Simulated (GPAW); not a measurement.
# Energy-loss spectra of TiS2 at finite momentum

Aim: the loss function of TiS2 against energy and momentum transfer, as electron energy-loss or inelastic X-ray scattering sees it. The cell comes from an older database entry, whose edges can differ from later determinations, mostly by under a per cent.

Method: DFT, LDA, plane-wave PAW (GPAW data sets), scalar-relativistic, RPA, finite momentum transfer, in GPAW 26.7.0.

Most raw output is cut from this account.

The database entry behind the starting cell is an old determination (1949), so it need not match the best structure at ambient conditions.

## 1. The starting structure

It takes space group P-3m1 (No. 164, trigonal). Conventional cell: a = 3.412 Å, b = 3.412 Å, c = 5.695 Å, α = 90.00°, β = 90.00°, γ = 120.00°. Nearest to Ti lie 6 S at 2.43 Å. Nearest to S lie 3 Ti at 2.43 Å. Farther neighbours and most contacts between anions are not listed.

## 2. Ground state

First the ground state: is it a metal or has it a gap?

This step: DFT, LDA, plane-wave PAW (GPAW data sets), scalar-relativistic, ground state (GPAW 26.7.0).

Contents of gs.py:

```python
from ase import Atoms
from ase.dft.bandgap import bandgap
from gpaw import GPAW, PW, FermiDirac

atoms = Atoms(['Ti', 'S', 'S'],
              cell=[[3.411999999993, 0.000000000000, 0.000000000000],
                    [-1.705999999996, 2.954878677706, 0.000000000000],
                    [0.000000000000, 0.000000000000, 5.695000000000]],
              scaled_positions=[[0.000000000000, 0.000000000000, 0.000000000000],
                                [0.666666666667, 0.333333333333, 0.750000000000],
                                [0.333333333333, 0.666666666667, 0.250000000000]],
              pbc=[True, True, True])
atoms.calc = GPAW(mode=PW(500), xc='LDA', kpts={'size': (9, 9, 4), 'gamma': True},
                  occupations=FermiDirac(0.05), maxiter=150, txt='gs.txt')
print('energy (eV)', atoms.get_potential_energy())
print('Fermi level (eV)', atoms.calc.get_fermi_level())
print('valence electrons', atoms.calc.get_number_of_electrons())
print('gap (eV)', bandgap(atoms.calc, output=None)[0])
print('direct gap (eV)', bandgap(atoms.calc, direct=True, output=None)[0])
atoms.calc.write('gs.gpw')
```

Launch:

```console
OMP_NUM_THREADS=1 python gs.py
```

Wall time 26 s (1 thread of Arm Neoverse V1, shared host); peak memory 0.16 GiB.

This step gave:

```
energy       : -20.82 eV
Fermi energy : 5.603 eV
electrons    : 24
```

There are states at the Fermi level within the smearing, so the occupations stay smeared.

## 3. Bands for the response

The response needs many more empty bands than the density does.

This step: DFT, LDA, plane-wave PAW (GPAW data sets), scalar-relativistic, bands at fixed density (GPAW 26.7.0).

Contents of nscf.py:

```python
from ase.dft.bandgap import bandgap
from gpaw import GPAW, FermiDirac

calc = GPAW('gs.gpw').fixed_density(kpts={'size': (18, 18, 12), 'gamma': True}, nbands=47, convergence={'bands': 41},
                                    occupations=FermiDirac(0.05), txt='nscf.txt')
print('gap (eV)', bandgap(calc, output=None)[0])
print('direct gap (eV)', bandgap(calc, direct=True, output=None)[0])
print('top band over the Fermi level (eV)', min(calc.get_eigenvalues(kpt=k)[40] for k in range(len(calc.get_ibz_k_points()))) - calc.get_fermi_level())
calc.write('full.gpw', mode='all')
```

Launch:

```console
OMP_NUM_THREADS=1 python nscf.py
```

Wall time 10 min (1 thread); peak memory 0.72 GiB.

## 4. Loss at finite momentum

The inverse dielectric function at finite momentum is what electrons and inelastic X-rays measure.

This step: DFT, LDA, plane-wave PAW (GPAW data sets), scalar-relativistic, RPA, finite momentum transfer (GPAW 26.7.0).

Contents of eels.py:

```python
import numpy as np
from gpaw.response.df import DielectricFunction

df = DielectricFunction('full.gpw', frequencies={'type': 'nonlinear', 'domega0': 0.03, 'omega2': 8},
                        ecut=50,
                        eta=0.1,
                        nbands=41,
                        txt='df.txt')
for i, q_c in enumerate([[0.0000000000, 0.0000000000, 0.0833333333], [0.0000000000, 0.0000000000, 0.1666666667], [0.0000000000, 0.0000000000, 0.3333333333], [0.0000000000, 0.0000000000, 0.5000000000]]):
    df.get_eels_spectrum(xc='RPA', q_c=np.array(q_c), filename=f'eels_{i}.csv')
```

Launch:

```console
OMP_NUM_THREADS=1 python eels.py
```

The job ended after 4.4 min (1 thread; peak memory 0.32 GiB).

This step gave:

| Quantity | Value |
| --- | --- |
| centre of weight of the strongest loss peak in the window | 22.04 eV |

The momentum lies along (0.00, 0.00, 1.00); shown as far as the bands summed reach, 25 eV. The loss function −Im 1/ε(q,E) by energy loss; read off at these points:

```
energy loss (eV)  q = 0.09 Å⁻¹  q = 0.18 Å⁻¹  q = 0.37 Å⁻¹  q = 0.55 Å⁻¹
             0.0             0             0             0             0
             1.0        0.0472        0.0400        0.0202        0.0130
             2.0         0.132         0.132         0.102        0.0650
             3.0        0.0859        0.0882        0.0940        0.0959
             4.0         0.113         0.111         0.101        0.0871
             5.0         0.129         0.130         0.135         0.135
             6.0         0.182         0.175         0.159         0.162
             7.0         0.170         0.165         0.161         0.132
             8.0         0.153         0.141         0.154         0.176
             9.0         0.135         0.144         0.156         0.134
            10.0         0.218         0.220         0.222         0.216
            11.0         0.328         0.311         0.285         0.248
            12.0         0.438         0.436         0.384         0.326
            13.0         0.463         0.445         0.393         0.356
            14.0         0.477         0.486         0.489         0.456
            15.0         0.543         0.535         0.495         0.479
            16.0         0.705         0.703         0.667         0.672
            17.0          1.04          1.02         0.959         0.868
            18.0          1.05          1.04         0.995         0.884
            19.0          1.07          1.09          1.06         0.966
            20.0          1.58          1.53          1.37          1.17
            21.0          2.25          2.21          2.02          1.77
            22.0          2.83          2.80          2.74          2.33
            22.3          2.80          2.85          2.60          2.41
            22.7          2.77          2.69          2.69          2.44
            23.0          2.45          2.52          2.56          2.26
            24.0          1.54          1.56          1.62          1.86
            25.0         0.920         0.950          1.11          1.41
```

The loss function −Im 1/ε(q,E) (q = 0.09 Å⁻¹) has its highest peak at 21.9 eV.

## 5. Loss with ALDA

The adiabatic LDA kernel adds short-range exchange and correlation to the response; in crystals it binds no excitons.

This step: DFT, LDA, plane-wave PAW (GPAW data sets), scalar-relativistic, linear-response TDDFT with the ALDA kernel, finite momentum transfer (GPAW 26.7.0).

Contents of eels.py:

```python
import numpy as np
from gpaw.response.df import DielectricFunction

df = DielectricFunction('full.gpw', frequencies={'type': 'nonlinear', 'domega0': 0.03, 'omega2': 8},
                        ecut=50,
                        eta=0.1,
                        nbands=41,
                        txt='df.txt')
for i, q_c in enumerate([[0.0000000000, 0.0000000000, 0.2500000000], [0.0000000000, 0.0000000000, 0.5000000000]]):
    df.get_eels_spectrum(xc='ALDA', q_c=np.array(q_c), filename=f'eels_{i}.csv')
```

Launch:

```console
OMP_NUM_THREADS=1 python eels.py
```

It took 2 min on 1 thread; peak memory 0.59 GiB.

This step gave:

| Item | Value |
| --- | --- |
| centre of weight of the strongest loss peak in the window | 21.80 eV |

The momentum lies along (0.00, 0.00, 1.00); shown as far as the bands summed reach, 25 eV. The loss function −Im 1/ε(q,E) by energy loss; read off at these points:

```
energy loss (eV)  q = 0.28 Å⁻¹  q = 0.55 Å⁻¹
             0.0             0             0
             1.0        0.0283        0.0130
             2.0         0.119        0.0658
             3.0        0.0878        0.0931
             4.0         0.103        0.0863
             5.0         0.126         0.132
             6.0         0.155         0.158
             7.0         0.158         0.127
             8.0         0.136         0.178
             9.0         0.156         0.139
            10.0         0.223         0.230
            11.0         0.300         0.258
            12.0         0.391         0.335
            13.0         0.380         0.347
            14.0         0.441         0.433
            15.0         0.480         0.479
            16.0         0.665         0.690
            17.0         0.978         0.873
            18.0          1.02         0.889
            19.0          1.15          1.05
            20.0          1.74          1.38
            21.0          2.72          2.19
            22.0          3.30          2.67
            22.3          3.07          2.71
            23.0          2.34          2.19
            24.0          1.43          1.78
            25.0         0.891          1.29
```

The loss function −Im 1/ε(q,E) (q = 0.28 Å⁻¹) has its highest peak at 21.9 eV.

## 6. Summary of results

| Item | Value |
| --- | --- |
| centre of weight of the strongest loss peak in the window (loss at finite momentum, q = 0.09 per Å) | 22.0 eV |
| centre of weight of the strongest loss peak in the window (loss with ALDA, q = 0.28 per Å) | 21.8 eV |

What this shows: At q = 0.09 Å⁻¹ the loss function has distinct maxima near 17.6 eV and 22.0 eV. Loss at finite momentum: the centre of weight of the main loss peak, taken over the points above half height, moves from 22.0 eV at q = 0.09 Å⁻¹ to 22.2 eV at 0.37 Å⁻¹. Heights and fine structure depend on the k-mesh and the broadening typed. The window ends at 25 eV, and stronger loss can lie above it. 

[Machine, clock and banner lines and Python warnings are left out of the logs.]

[Logs are printed without paths, hosts, clocks, repeated set-up lines and the standing remarks that a program may print on its own settings, such as how far it seeks lower states.]

[Hosts, paths, dates, database ids (printed as entryN), source tags and the programs' standing remarks are cut or masked in the printed files.]
